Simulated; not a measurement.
# Fermi-level pinning by interstitial hydrogen in donor-doped BaLiF₃ at 300 K

## What is wanted

BaLiF₃, a cubic perovskite fluoride, is of interest for scintillators and ultraviolet optics. Hydrogen can enter it from moisture during growth. As an interstitial it can give up an electron and become H⁺, or take one and become H⁻. A group that dopes the crystal needs to know where hydrogen in excess of the dopant holds the Fermi level, which charge states are present, and whether any free electrons survive.

## Model

Let E_q be the energy of the defect in charge state q, with the Fermi level E_F counted from the valence-band edge. In equilibrium the concentration of each state is

N_q ∝ g_q exp[−(E_q + qE_F)/k_BT]

where g_q is the spin degeneracy. Two neighbouring states have equal energy at the levels

ε(+/0) = E₀ − E₊

ε(0/−) = E₋ − E₀

Dividing all weights by exp(−E₀/k_BT) gives

N₊ : N₀ : N₋ = g₊ exp{[ε(+/0) − E_F]/k_BT} : g₀ : g₋ exp{[E_F − ε(0/−)]/k_BT}

The ionised donors are positive, so neutrality requires N_d + N₊ = N₋ + n. The first approximation drops the free electrons n, because E_F will lie deep in the gap. The second drops N₀ from the total, which is sound if the effective U = ε(0/−) − ε(+/0) is negative and large compared with k_BT. Then

N₋ − N₊ = N_d

N₋ + N₊ = N

N₋ = (N + N_d)/2

N₊ = (N − N_d)/2

The ratio of the two charged populations also follows from the weights:

N₋/N₊ = (g₋/g₊) exp{[2E_F − ε(+/0) − ε(0/−)]/k_BT}

With ε(+/−) = [ε(+/0) + ε(0/−)]/2, taking the logarithm gives

E_F = ε(+/−) + (k_BT/2) ln[(g₊/g₋)(N + N_d)/(N − N_d)]

For shallow acceptors the sign of N_d is reversed. In the product N₊N₋ the Fermi level cancels, which leaves the neutral population:

N₀² = N₊N₋ (g₀²/g₊g₋) exp(U/k_BT)

The remaining electrons follow from a parabolic conduction band with Boltzmann occupation. With E measured from the band edge,

n = [4π(2m* )^(3/2)/h³] exp[−(E_g − E_F)/k_BT] ∫₀^∞ √E exp(−E/k_BT) dE

The integral is (√π/2)(k_BT)^(3/2), so

n = N_b exp[−(E_g − E_F)/k_BT]

N_b = 2(2πm* k_BT/h²)^(3/2)

## Inputs and the three charge states

| quantity | symbol | value | unit | origin |
| --- | --- | --- | --- | --- |
| band gap | E_g | 6.617 | eV | computed [1] |
| level (+1/0) above the valence-band edge | ε(+/0) | 5.716 | eV | computed [1] |
| level (0/−1) | ε(0/-) | 4.280 | eV | computed [1] |
| spin degeneracy of charge + | g_+ | 1 | – | from the total moment |
| spin degeneracy of charge 0 | g_0 | 2 | – | from the total moment |
| spin degeneracy of charge − | g_- | 1 | – | from the total moment |
| mass of electrons | m^* | 1 | m₀ | assumed: free-electron mass |
| ionised shallow donors | N_d | 1.00×10¹⁶ | cm⁻³ | chosen condition |
| total concentration of the defect, fixed | N | 5.00×10¹⁶ | cm⁻³ | chosen condition |
| temperature | T | 300 | K | chosen condition |

[1] Computed: unnamed code, plane-wave PAW DFT, PBEsol; total energies of defect supercells, corrected by the Ewald point-charge term and potential alignment at far atoms.

Constants: k_B = 8.6173×10⁻⁵ eV/K; h = 6.6261×10⁻³⁴ J s; k_B = 1.3806×10⁻²³ J/K; m_0 = 9.1094×10⁻³¹ kg.

The charge states (cell of 81 atoms), each on the structure used for its energy: total moment, finite-size correction, largest shift of an atom from the unrelaxed defect cell, the five atoms nearest to the defect's centre, number of atoms over which the highest filled and the lowest empty level spread (computed: unnamed code, plane-wave PAW DFT, PBEsol; total energies of defect supercells, corrected by the Ewald point-charge term and potential alignment at far atoms):

| charge | moment (μB) | correction (eV) | largest shift (Å) | nearest atoms (Å) | highest filled (atoms) | lowest empty (atoms) |
| --- | --- | --- | --- | --- | --- | --- |
| +1 | 0 | 0.160 | 1.33 | H 1.33, F 1.75, F 1.77, F 1.98, F 1.99 | 43.4 | 44.6 |
| 0 | 1.00 | 0 | 0.800 | H 0.80, F 1.98, F 2.04, F 2.09, Ba 2.14 | 3.13 | 3.18 |
| −1 | 0 | 0.175 | 0.678 | H 0.61, F 2.07, Ba 2.11, Ba 2.11, F 2.16 | 2.46 | 44.2 |

The hydrogen started in a sixfold void and moved off it in every charge state. In the positive state both frontier levels spread over about half the cell, as host band states do, which fits a bare proton. The distances in the table are measured from the defect's centre, not from the proton, so they do not show how it is bound to the fluoride ions. The neutral cell has localised frontier levels, as expected for a hydrogen atom. The negative cell has a localised filled level, as expected for a hydride ion.

The spin moments were imposed in the calculations. The degeneracies 1, 2 and 1 therefore rest on this chemical picture of proton, atom and hydride.

## Working

The thermal energy is

k_BT = 8.6173×10⁻⁵ eV/K × 300 K = 0.02585 eV

The effective U is

U = 4.280 eV − 5.716 eV = −1.44 eV

It is negative and many times k_BT, so the neutral state may be dropped from the total. The level between the two charged states is

ε(+/−) = (5.716 eV + 4.280 eV)/2 = 4.998 eV

The Fermi level follows, with g₊/g₋ = 1:

E_F = 4.998 eV + (0.02585 eV/2) ln[(6.00×10¹⁶)/(4.00×10¹⁶)] = 5.003 eV

The charged populations are

N₋ = (5.00×10¹⁶ + 1.00×10¹⁶)/2 cm⁻³ = 3.00×10¹⁶ cm⁻³

N₊ = (5.00×10¹⁶ − 1.00×10¹⁶)/2 cm⁻³ = 2.00×10¹⁶ cm⁻³

The neutral share is

N₀/N = √[2.00×10¹⁶ × 3.00×10¹⁶ × 2² × exp(−1.44/0.02585)] / (5.00×10¹⁶) = 7.85×10⁻¹³

For the electrons, the factor 10⁻⁶ converts m⁻³ to cm⁻³:

N_b = 2[2π × 9.1094×10⁻³¹ kg × 1.3806×10⁻²³ J/K × 300 K/(6.6261×10⁻³⁴ J s)²]^(3/2) × 10⁻⁶ = 2.51×10¹⁹ cm⁻³

n = 2.51×10¹⁹ cm⁻³ × exp[−(6.617 − 5.003)/0.02585] = 1.92×10⁻⁸ cm⁻³

This is about one electron in 50 m³ of crystal, which means none in any real sample.

## Check of the approximations

The reference keeps all three charge states and the free electrons. For a trial E_F the populations are scaled to the total N and the net charge is evaluated. The interval that contains the change of sign is then halved until E_F is fixed.

| quantity | this estimate | held against | unit | estimate less reference |
| --- | --- | --- | --- | --- |
| Fermi level | 5.003 | 5.003 (a) | eV | 0 |
| negative defects | 3.00×10¹⁶ | 3.00×10¹⁶ (a) | cm⁻³ | 0 (+0.0 %) |
| neutral share | 7.85×10⁻¹³ | 8.48×10⁻¹³ (a) | – | −6.3×10⁻¹⁴ (−7.4 %) |

(a) Root of the neutrality condition with all three charge states and the free carriers named above, by bisection.

The Fermi level and the charged populations agree. The difference in the neutral share comes from rounding: U is −1.436 eV before it is shortened to −1.44 eV, and the exponential magnifies the change. Both solutions use the same computed levels, so the agreement supports the algebra and the two approximations, not the levels themselves.

## Answer and its doubt

At this level of theory, hydrogen holds the Fermi level about 5.0 eV above the valence edge. About 60 % of it is H⁻ and 40 % is H⁺, and the donors leave no useful free electrons. An equal concentration of shallow acceptors would reverse the 60:40 division and put E_F just as far below ε(+/−) as it now lies above.

The division is more secure than the energy, because it follows from charge balance once the neutral state is rare. It does assume that hydrogen and the donors are the only charged defects. In ionic fluorides, vacancies and interstitial ions often compensate dopants; N_d then stands for the net charge left for hydrogen to balance. Pinning persists while that charge is smaller than N and fails beyond it. Pairing of mobile hydrogen with the dopant is also ignored.

Electronic equilibrium at 300 K is itself doubtful. Freeing an electron from H⁻ into the conduction band costs 6.617 − 4.280 = 2.337 eV, far too much for thermal emission on a practical time scale. The charge states are therefore inherited from cooling or from illumination, and irradiation can leave neutral atoms far in excess of the equilibrium share.

## What would improve it, and what limits it

The next calculation should be a hybrid-functional one in a larger cell, with several starting sites for each charge state. Infrared spectra could distinguish hydride from fluoride-bound protons and so test the division; electron spin resonance could look for neutral atoms left in excess by irradiation, since the equilibrium share is far too small to detect.

The limiting input is ε(+/−), which E_F follows one for one; an error in either single level enters by half. The finite-size corrections nearly cancel in this mean, since they are 0.160 eV and 0.175 eV for the two charged states. The larger doubt is the position of the band edges. PBEsol usually places the valence edge of a fluoride too high and the conduction edge too low, so both distances from E_F are probably too small, perhaps by an electronvolt or more.

The electron density changes tenfold for every 0.06 eV in E_g − E_F, so its digits carry no weight. Even a conduction edge 1 eV closer would give only some 10⁹ cm⁻³, far below the donor concentration. The neutral share varies as exp(U/2k_BT): an error of 0.5 eV in U changes it by about four powers of ten, and it would still be negligible.

Wall times in the study that this comes from, which may hold more runs than are used here, on shared hosts:

| run | level | formula | atoms | charge | k-mesh | cutoff | hardware | wall time |
| --- | --- | --- | --- | --- | --- | --- | --- | --- |
| cell relaxation | PBEsol | BaLiF3 | 5 | 0 | 7×7×7 | 420 eV | 4 threads of Intel Xeon Platinum 8488C (Sapphire Rapids) | 2 s |
| DFPT phonons | PBEsol | BaLiF3 | 5 | 0 | 6×6×6 | 420 eV | 4 threads of Intel Xeon Platinum 8488C (Sapphire Rapids) | 14 s |
| relaxation of atoms | PBEsol | Ba16Li16HF48 | 81 | -1 | 1×1×1 | 420 eV | 4 threads of Intel Xeon Platinum 8488C (Sapphire Rapids) | 48 s |
| relaxation of atoms | PBEsol, spin-polarised | Ba16Li16HF48 | 81 | 0 | 1×1×1 | 420 eV | 4 threads of Intel Xeon Platinum 8488C (Sapphire Rapids) | 96 s |
| relaxation of atoms | PBEsol | Ba16Li16HF48 | 81 | +1 | 1×1×1 | 420 eV | 4 threads of Intel Xeon Platinum 8488C (Sapphire Rapids) | 51 s |
| SCF | PBEsol | BaLiF3 | 10 in the unit cell | 0 | 1×1×1 | 420 eV | 4 threads of Intel Xeon Platinum 8488C (Sapphire Rapids) | 8.8 s |
| SCF, from a saved state | PBEsol | Ba16Li16HF48 | 81 | -1 | 2×2×2 | 420 eV | 4 threads of Intel Xeon Platinum 8488C (Sapphire Rapids) | 65 s |
| SCF and fields at the nuclei, from a saved state | PBEsol, spin-polarised | Ba16Li16HF48 | 81 | 0 | 2×2×2 | 420 eV | 4 threads of Intel Xeon Platinum 8488C (Sapphire Rapids) | 2.5 min |
| SCF, from a saved state | PBEsol | Ba16Li16HF48 | 81 | +1 | 2×2×2 | 420 eV | 4 threads of Intel Xeon Platinum 8488C (Sapphire Rapids) | 63 s |
| SCF | PBEsol | BaLiF3 | 80 | 0 | 2×2×2 | 420 eV | 4 threads of Intel Xeon Platinum 8488C (Sapphire Rapids) | 16 s |
| place-levels (post-processing) | PBEsol | Ba16Li16HF48 | 81 | 0 | – | – | 4 threads of Intel Xeon Platinum 8488C (Sapphire Rapids) | 6.9 s |
| relaxation of atoms (altered settings) | PBEsol | Ba16Li16HF48 | 81 | +1 | 1×1×1 | 420 eV | 4 threads of Intel Xeon Platinum 8488C (Sapphire Rapids) | 66 s |
| relaxation of atoms | PBEsol | H | 2 | 0 | 1×1×1 | 420 eV | 1 thread of Arm Neoverse V2 | 14 s |

Each time is that of one step. Some steps read the files of earlier runs, which need not all be listed here.
